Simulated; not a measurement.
System: EuCuSn, space group C2/m.

```yaml
crystal:
  lattice:
    - [5.51750, -2.27610, 0.00000]
    - [5.51750, 2.27610, 0.00000]
    - [-5.04730, 0.00000, 5.63006]
  atoms:
    - { symbol: Eu, position: [0.45377, 0.45377, 0.69363] }
    - { symbol: Eu, position: [0.54623, 0.54623, 0.30637] }
    - { symbol: Cu, position: [0.84567, 0.84567, 0.29595] }
    - { symbol: Cu, position: [0.15433, 0.15433, 0.70405] }
    - { symbol: Sn, position: [0.17233, 0.17233, 0.10666] }
    - { symbol: Sn, position: [0.82767, 0.82767, 0.89334] }
```

Computed with an electronic-structure code: LDA with U = 4.8 eV on Eu f; plane-wave spin-polarised DFT, collinear, default PAW files, self-consistent single point. Run with cutoff 420 eV, 10×10×8 k-mesh, Fermi-Dirac occupations, smearing width 0.15 eV, search for lower states off, initial order ferro ++, supercell matrix ([1, 0, 0], [0, 1, 0], [0, 0, 1]), start orbitals atoms, PAW set soft 2, starting moments 7 7 0 0 0 0 μB. The run is spin-polarised. Functional: LDA with U = 4.8 eV on Eu f. The cell is a computed entry of a database, at its computed volume; whether it is the phase that this substance takes at low temperature was not checked, so the results belong to this structure alone. The program's own search for lower states was off in the run that this rests on. The 4f shell is half filled, so it carries no orbital moment to first order.

Question: Give the site moment at this level of theory.

By Hund's rule a half-filled 4f shell holds seven parallel spins, so Eu carries about 7 μB. The site moments add up to 13.73 μB, near the cell's 14.18 μB; the rest lies between the atoms. Symmetry leaves 3 kinds of site among the 6 atoms, and equivalent atoms carry values of equal size. Of the site moment by atom, the largest in size is 6.88 μB, on Eu1.

Site moment by atom:

```tsv
atom	site moment (μB)
Eu1	6.88
Eu2	6.88
Cu3	-0.01
Cu4	-0.01
Sn5	0.00
Sn6	0.00
```

The run (SCF, LDA+U, spin-polarised, EuCuSn, 6 atoms, k-mesh 10×10×8, cutoff 420 eV) took 3.1 min on 4 threads of Arm Neoverse V2, shared host.

[Logs and program files are shortened in this print: banners, set-up blocks, solver, clock and traceback lines can be left out without a mark of their own.]

[Logs are printed without paths, hosts, clocks, repeated set-up lines and the standing remarks that a program may print on its own settings, such as how far it seeks lower states.]

[Hosts, paths, dates, database ids (printed as entryN), source tags and the programs' standing remarks are cut or masked in the printed files.]

[Where a cell is said to come from a database of computed structures, the database is the Materials Project.]
